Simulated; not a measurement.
# V_Th in ThSiO4 (I4_1/amd), charge −3, part 2 of 2

Aim: the structure, spin and electronic states of V_Th in ThSiO4 (I4_1/amd) with charge −3. The model is a cell of 96 host atoms with 1 Th taken out.

Plane-wave PAW DFT, PBEsol; relaxation and single points of a defect supercell at fixed charge in a uniform background.

So far: The structure; Geometry, PBEsol.

### 3. Levels and charges at this geometry

Level of this step: plane-wave PAW DFT, PBEsol; single point of a supercell at fixed charge in a uniform background; PAW set soft_1.

The energy is taken again at one point at (¼, ¼, ¼), on the same structure. This run also reports how far each state near the gap is spread, and the spin density at the nuclei.

The sampling is now one point at (¼, ¼, ¼).

qm3_M1.semi/input.yaml

```yaml
crystal:
  checkpoint: "../qm3_M1.relax.run"
  host: checkpoint
total_charge: -3
basis:
  ecutwfc: 420
  xc_grid: 2
hamiltonian:
  xc: pbesol
  pseudopotentials: { kind: paw, paw: { folder: soft_1 }, xc_functional: pbe }
kpoints:
  mp_grid: { grid: [1, 1, 1], shift: [0.25, 0.25, 0.25] }
magnetization:
  spin_polarized: true
  initial_magnetization: 1
  spin_locking: { lock_magnetization: hard }
scf:
  occupations: { method: fermi_dirac, width: 0.01 }
  max_iter: 60
output:
  forces: true
  charged_corrections:
    epsilon: [3.7, 3.7, 3.93]
    static_epsilon: [13.49, 13.49, 12.0]
    defect_position: [0.75, 0.75, 0.5]
  eigenvalues: true
  eigenstates: { localisation: true }
  populations: true
  efg: {}
  write_density: true
  write_potential: true
  volumetric_format: npy
checkpoint:
  read: "../qm3_M1.relax.run"
  write: "../qm3_M1.semi.run"
  compress: false
  write_wavefunctions: false
  write_every: 100000
```

Command:

```console
$ dft run input.yaml --threads 4 --pin off --max-ram 17899MiB --backend cpu --events-out ev --progress --plain --runs-dir out
```

Numbers of over 12 decimals in the logs are rounded to 6 here.

The program printed:

```text
[...]
crystal.checkpoint: the structure is that of <dir>, a `relax` run, at its step 8: its result, under pbesol at a charge of -3 e; 95 atoms read, 0 with a starting moment; crystal.structure_sha256 for this input is
Th: projections on atomic orbitals take those of the free atom [Xe 4f14 5d10] 5f0 6s2 6p6 6d2 7s2, of charge +0.00 (hamiltonian.pseudopotentials.projection_atoms); [...]
Th: output.efg is read without spin–orbit coupling, which moves field gradients at and beside such atoms by some per cent and up to a factor of two; PAW files take it under magnetization.noncollinear and magnetization.spin_orbit
[...]
Crystal: 95 atoms, lattice volume = 1281.617 Å³
Basis set: ecut = 420 eV, 25017 PW (Γ), exchange–correlation on 160×160×160 points (8 copies of the dense FFT grid, shifted against one another)
Bands: 411, of which v1, the nominal top of the filled ones, is band 316 counted from 1 (315 counted from 0)
Symmetry: 1 space group operations
[...]
k-points: 1
[...]
Starting moments: Σ|m| = 1 μB on 95 of 95 sites; this step starts from the density that it was given
[...]
SCF iter  17: F=-241886.185983 eV  HF=-241886.185983 eV  |F-HF|=4.66e-10  |Δ(HF+E_count)|=   1.51e-9  Δρ=3.90e-7 (↑1.97e-7 ↓3.90e-7)  dr2=4.73e-9  dr2_m=3.57e-10  M=1.000 μB ∫|m|=1.107 μB  ethr=1.51e-12  ⟨swp⟩=7.0  Hψ=4005  notcnv=0
SCF 1 converged in 17 iterations: F = -241886.185983 eV  dr2 = 4.73e-9
[...]
SCF converged after 17 iterations
Stability checked in part: among states of this total moment the steps that led to this state did not find it unstable. No probe was made; neither looks for a lower state of another moment (fixed_total_moment; see scf.lower_state_search)
Magnetization: 1.0000 μB (316.0000 up, 315.0000 down)
Absolute magnetization: 1.1095 μB (∫|ρ↑−ρ↓|, with the PAW one-centre terms)
[...]
Per-site moments (μB) at R_I (Å): [(-9.203538173728304e-5, 0.961670), (2.9976239273761248e-5, 0.967881), (-5.362850496251137e-6, 0.674723), [... 92 left out ...]
Free energy (F): -241886.185983 eV
[...]
Internal energy: -241886.175121 eV  (E = F + TS)
E sigma→0 (E₀):  -241886.180552 eV
Entropy (-TS):   -0.010862 eV (-0.114 meV/atom)
Fermi energy:    7.231971 (↑ 9.673591, ↓ 7.231970) eV
[...]
--- Forces (eV/Å), atoms counted from 1 ---
  atom   1  Th    -0.00100447     0.00050011     0.00049553
  atom   2  Th    -0.00481140     0.03715082    -0.01695938
  [... 12 atoms left out ...]
  atom  15  Si     0.00210607    -0.00239767     0.00462130
  [... 32 atoms left out ...]
  atom  48  O      0.01359809     0.02600978    -0.03799535
  [... 7 atoms left out ...]
  atom  56  O     -0.02361939    -0.01957120     0.03583963
  [... 22 atoms left out ...]
  atom  79  O      0.01762042     0.01240022    -0.01310666
  [... 1 atom left out ...]
  atom  81  O     -0.01513616    -0.02192402    -0.03358645
  atom  82  O      0.01022856     0.01696077     0.01182306
  [... 3 atoms left out ...]
  atom  86  Si     0.00105938     0.00090586    -0.00444145
  [... 1 atom left out ...]
  atom  88  O      0.02338931     0.01882123     0.03646073
  atom  89  O     -0.01736969    -0.01037878    -0.01227784
  [... 4 atoms left out ...]
  atom  94  O     -0.01212721    -0.01912584     0.01405378
  [... 1 atom left out ...]
  max |Σ_I F_I| component: 3.00e-5 eV/Å
--- PAW observables at the nuclei: V_zz in 10²¹ V/m², potentials from the cell's mean, atoms counted from 1 ---
  [... 28 lines on atoms farther from the defect left out ...]
  atom  15  Si V_zz =    +2.900489   η = 0.9581   by run symmetry: allowed
            electrostatic potential = -1361.790502 V   contact ρ = 12819.234455 e/Å³   contact ρ_s (e/Å³): all electrons -0.007323, valence -0.007078
  [... 64 lines on atoms farther from the defect left out ...]
  atom  48  O  V_zz =    +4.970457   η = 0.0397   by run symmetry: allowed
[...]
atom  56  O  V_zz =    +4.978948   η = 0.0341   by run symmetry: allowed
[...]
atom  79  O  V_zz =    -2.717394   η = 0.8514   by run symmetry: allowed
[...]
atom  81  O  V_zz =    +4.981417   η = 0.0337   by run symmetry: allowed
[...]
atom  82  O  V_zz =    -2.719051   η = 0.8506   by run symmetry: allowed
[...]
atom  86  Si V_zz =    +2.899923   η = 0.9586   by run symmetry: allowed
[...]
atom  88  O  V_zz =    +4.975160   η = 0.0376   by run symmetry: allowed
[...]
atom  89  O  V_zz =    -2.714343   η = 0.8573   by run symmetry: allowed
[...]
atom  94  O  V_zz =    -2.717654   η = 0.8536   by run symmetry: allowed
[...]
F Makov-Payne    = n/a  (the rows are of the electrons' constant alone; dft place-levels tells what screens the charge)
[...]
--- Band table (eV) ---
[...]
--- Löwdin populations: 95 sites ---
  site symbol       q [e]    m [muB]
     0     Th     10.8692    -0.0004
     1     Th     10.8801    -0.0002
  [... 12 atoms left out ...]
    14     Si      2.4294    -0.0030
  [... 32 atoms left out ...]
    47      O      6.6090     0.0453
  [... 7 atoms left out ...]
    55      O      6.6092     0.0447
  [... 22 atoms left out ...]
    78      O      6.6093     0.1068
  [... 1 atom left out ...]
    80      O      6.6093     0.0447
    81      O      6.6093     0.1069
  [... 3 atoms left out ...]
    85     Si      2.4294    -0.0030
  [... 1 atom left out ...]
    87      O      6.6091     0.0451
    88      O      6.6093     0.1066
  [... 4 atoms left out ...]
    93      O      6.6091     0.1069
  [... 1 atom left out ...]
  spilling = 0.007549 (of n_electrons = 631.000000)
```

Wall time 2.5 min (4 threads of Arm Neoverse V2, shared host); peak memory 5 GiB; 9.8 min of CPU time.

Under PBEsol at one point at (¼, ¼, ¼) the largest force component on this structure is 0.04 eV/Å.

From eigenstates.tsv, first k-point; energies on the run's zero. The participation number counts the atoms that a state is spread over, of 95; bands count from 0.

```tsv
spin	band	energy (eV)	occupation	participation	largest share on	share
down	309	6.991	1.00	22.7	O89	0.09
down	310	7.029	1.00	21.1	O81	0.10
down	311	7.076	1.00	23.2	O56	0.07
down	312	7.193	0.98	9.7	O88	0.16
down	313	7.205	0.93	15.5	O82	0.11
down	314	7.208	0.92	10.3	O48	0.15
down	315	7.248	0.17	17.4	O82	0.10
down	316	12.230	0.00	15.1	Th25	0.13
down	317	12.250	0.00	14.3	Th2	0.12
down	318	12.250	0.00	14.2	Th73	0.12
down	319	12.268	0.00	21.1	Th1	0.09
up	310	7.004	1.00	23.0	O81	0.09
up	311	7.037	1.00	25.3	O82	0.08
up	312	7.037	1.00	27.6	O79	0.07
up	313	7.083	1.00	23.2	O79	0.08
up	314	7.105	1.00	9.6	O81	0.16
up	315	7.117	1.00	10.0	O56	0.16
up	316	12.230	0.00	15.1	Th25	0.13
up	317	12.250	0.00	14.5	Th2	0.12
up	318	12.250	0.00	14.4	Th61	0.12
up	319	12.267	0.00	21.1	Th1	0.09
up	320	12.291	0.00	18.0	Th1	0.11
```

Valence electrons by atom (Löwdin), nearest atoms first, with the excess over far atoms of the same element, which can also hold differences between inequivalent host sites (the log counts sites from 0):

```tsv
atom	distance from the centre (Å)	electrons	excess
O94	2.48	6.609	-0.026
O89	2.48	6.609	-0.026
O82	2.48	6.609	-0.026
O79	2.48	6.609	-0.026
O48	2.66	6.609	-0.026
O81	2.67	6.609	-0.026
O88	2.67	6.609	-0.026
O56	2.68	6.609	-0.026
```

The largest moments in the atoms' spheres: O82 0.08, O94 0.08, O79 0.08, O89 0.08, O59 0.04, O70 0.04 μB.

Isotropic hyperfine couplings from the contact spin densities (Fermi contact term with core polarisation, no dipolar part), the largest:

```tsv
atom	isotope	distance from the centre (Å)	contact spin density (e/Å³)	A (MHz)
Th49	229Th	7.13	-0.364	-7.8
Th25	229Th	7.13	-0.364	-7.8
Si64	29Si	3.96	-0.0512	6.7
Si76	29Si	3.97	-0.0512	6.7
Si28	29Si	3.97	-0.0511	6.7
Si87	29Si	3.97	-0.0511	6.7
O48	17O	2.66	0.0636	-5.7
O88	17O	2.67	0.0635	-5.7
O56	17O	2.68	0.0633	-5.7
O81	17O	2.67	0.0633	-5.7
```

Spin density in the ac plane at fractional y = 0.750, through the centre, with atoms of Th and O within 0.45 Å of it.

Values in units of 1e-2 e/Å³, 13 rows by 16 columns, each cell a mean:
```
0.0 0.1 0.0 0.3 0.1 0.0 0.0 0.0 0.0 0.0 0.0 0.0 0.0 0.0 0.0 0.0
0.3 0.6 0.1 0.0 0.0 0.0 0.0 0.0 0.0 0.1 0.0 0.0 0.0 0.0 0.0 0.0
0.5 0.5 0.0 0.0 0.0 0.0 0.0 0.0 0.0 0.0 0.0 0.0 0.0 0.0 0.0 0.0
0.0 0.0 0.0 0.0 0.0 0.0 0.1 0.0 0.0 0.0 0.0 0.0 0.0 0.2 2.1 2.3
0.0 0.0 0.0 0.0 0.0 0.0 0.0 0.0 0.0 0.0 0.2 0.0 0.1 0.7 0.6 0.4
0.0 0.0 0.0 0.0 0.0 0.0 0.0 0.0 0.0 0.1 0.1 0.0 0.0 0.0 0.0 0.0
0.0 0.0 0.0 0.0 0.0 0.0 0.0 0.0 0.0 0.0 0.0 0.0 0.0 0.0 0.0 0.0
0.0 0.0 0.0 0.0 0.0 0.0 0.0 0.0 0.1 0.7 0.2 0.0 0.0 0.2 0.2 0.0
0.0 0.0 0.0 0.0 0.0 0.0 0.0 0.0 2.6 1.4 0.0 0.0 0.0 0.2 0.1 0.0
0.0 0.0 0.0 0.0 0.0 0.0 0.1 0.0 0.8 0.3 0.0 0.0 0.0 0.0 0.0 0.0
0.0 0.0 0.0 0.0 0.0 0.3 1.0 0.4 0.0 0.0 0.0 0.0 0.0 0.0 0.1 0.0
0.0 0.0 0.0 0.0 0.0 0.2 0.0 0.0 0.0 0.0 0.0 0.0 0.0 0.0 0.0 0.0
0.0 0.0 0.0 0.0 0.2 0.2 0.0 0.0 0.0 0.0 0.0 0.0 0.0 0.0 0.0 0.0
```
Columns run along a (11.9 Å), rows up along c (11.9 Å). Atoms in or near the plane, at fractional coordinates: Th at (0.25, 0.00), O at (0.36, 0.16), O at (0.05, 0.33), Th at (0.25, 0.50), O at (0.37, 0.66), O at (0.05, 0.84), Th at (0.75, 0.00), O at (0.87, 0.16), O at (0.54, 0.33), O at (0.87, 0.67), O at (0.55, 0.84).

Valence density in the ac plane at fractional y = 0.750, through the centre, with atoms of Th and O within 0.45 Å of it. It is the smooth field of the valence electrons, not physical close to the nuclei.

Ten even steps from '0' (0.0 e/Å³) to '9' (3.8 e/Å³), each cell a mean:
```
000001332331000000000133233100000
001111233210000000011123321000000
036520000000000001574100000000000
147510000000000013883000000000000
112100000000000001221000000000000
000000000000000000000000000000110
011000000001343100010000000014531
111110000002894100111100000038731
001121000002431000111100000012210
000111001111100000011000000000000
000000133331000000000000000000000
000001332241000000000000000000000
000001332331000000000000000000000
000111233210000000000000000000000
025520000000000001442000000000000
159720000000000014872000000000000
123200000000000012421000000000000
000000000000000001110000000000000
000000000001232100110000000013421
001110000003773100111100000149831
001121000012431000012210000135310
000111001111100000011100111111000
000000133331000000000012333200000
000001332242000000000023223300000
```
Columns run along a (11.9 Å), rows up along c (11.9 Å). Atoms in or near the plane, at fractional coordinates: Th at (0.25, 0.00), O at (0.36, 0.16), O at (0.05, 0.33), Th at (0.25, 0.50), O at (0.37, 0.66), O at (0.05, 0.84), Th at (0.75, 0.00), O at (0.87, 0.16), O at (0.54, 0.33), O at (0.87, 0.67), O at (0.55, 0.84).

Electrostatic potential energy in the ac plane at fractional y = 0.750, through the centre, with atoms of Th and O within 0.45 Å of it. With pseudopotentials it is smooth inside the atoms' cores, unlike the true potential.

Values in eV, 13 rows by 16 columns, each cell a mean:
```
 14  11  -4 -45 -41  -3  12  14  14  11  -6 -45 -39  -1  12  14
  3 -15   6   2   6  12  12  11   1 -16   6   2   6  12  12  11
  6   4  11  12  14  13   9   8   4   2  10  12  14  13  10   8
  0   2   9  13  14  10  -6   6   3   0   7  13  15  12  -9   2
  0   4   8  11   9   2 -10   7   2   2  10  14  16  11  -4   5
 10  11   7 -17 -35 -10   9  11  11  12  14  16  16  16  14  12
 14  11  -5 -52 -55 -15  10  13  14  15  16  16  16  16  15  14
 12   2   1 -18 -11   8  13  13  12   9  15  16  16  16  15  14
 -1 -16   9  10  12  13  11  10  -6 -10  12  14  15  14  12   9
  6   5   9  13  14  13   9   8   4   1   8  13  14  13   9   8
  1   2   9  12  13   3 -16   7   0  -1   8  12  13   6 -20   3
  8   8   8   4  -4   1   7  11   9   9   8   3  -5   2   5  10
 13  12   2 -39 -54 -19   9  13  13  12   0 -42 -54 -17   9  13
```
Columns run along a (11.9 Å; values clipped at the 3rd and 97th percentile), rows up along c (11.9 Å). Atoms in or near the plane, at fractional coordinates: Th at (0.25, 0.00), O at (0.36, 0.16), O at (0.05, 0.33), Th at (0.25, 0.50), O at (0.37, 0.66), O at (0.05, 0.84), Th at (0.75, 0.00), O at (0.87, 0.16), O at (0.54, 0.33), O at (0.87, 0.67), O at (0.55, 0.84).

From the caveats of place-levels on the PBEsol run of this state at one point at (¼, ¼, ¼), each cut to its opening words:

- charge −3 (1 μB): how wide its charge is, is not read beside other atoms or cores, and a band state would take no correction
- charge −3 (1 μB): its alignment with the host at atomic sites is doubtful: the mean over the far sites moves by -0.1996 eV from their farther parts to their nearer, more than [...]
- charge −3 (1 μB): its displacements don't fall off away from the defect: farther atoms stand 0.027 Å off the host's places

### 4. Summary of results

* charge: −3
* total moment: 1.00 μB, locked in the input
* energy gained in the first finished relaxation of this state as set up: 5.65 eV, from the randomly displaced start
* largest displacement from the ideal sites: 0.22 Å
* atoms nearest to the centre: O 2.48, O 2.48, O 2.48, O 2.48, O 2.66, O 2.67, O 2.67, O 2.68 Å
* correction by place-levels, image charge and alignment (PBEsol): 2.63 eV
* states at the filling edge: filled in part
* largest moment in an atom's sphere: 0.08 μB on O82, 2.5 Å from the centre; 3 others come within a tenth of that

What this shows: At charge −3 the cell relaxes by 5.65 eV from its start (a figure that depends in part on that start) in its first finished relaxation; after the last one (PBEsol) atoms stand up to 0.22 Å from the ideal sites. place-levels (PBEsol) holds charge −3 at 1 μB, and puts (−2/−3) at 0.64 eV and (−3/−4) at 0.90 eV above the valence top, with a gap of 4.99 eV. The energy fell by 5.652 eV from the randomly displaced start; against the sites as typed, O88 ends farthest off, by 0.22 Å, once the mean shift is taken out. Under PBEsol at one point at (¼, ¼, ¼), some levels at the filling edge are filled in part, under a smearing of 0.01 eV. Limits: one k-point off the zone centre stands for the whole zone; PBEsol makes the gap too small and tends to spread out bound carriers; spin–orbit coupling, which can matter with heavy atoms, is left out.

[Logs are printed without paths, hosts, clocks, repeated set-up lines and the standing remarks that a program may print on its own settings, such as how far it seeks lower states.]

[Hosts, paths, dates, database ids (printed as entryN), source tags and the programs' standing remarks are cut or masked in the printed files.]

[A defect's name tells the site on which it was built; relaxed atoms can leave that site.]

[For some hosts the program warned that the k-mesh of the response run may be too coarse for force constants and the static dielectric constant; such warnings are not shown here.]
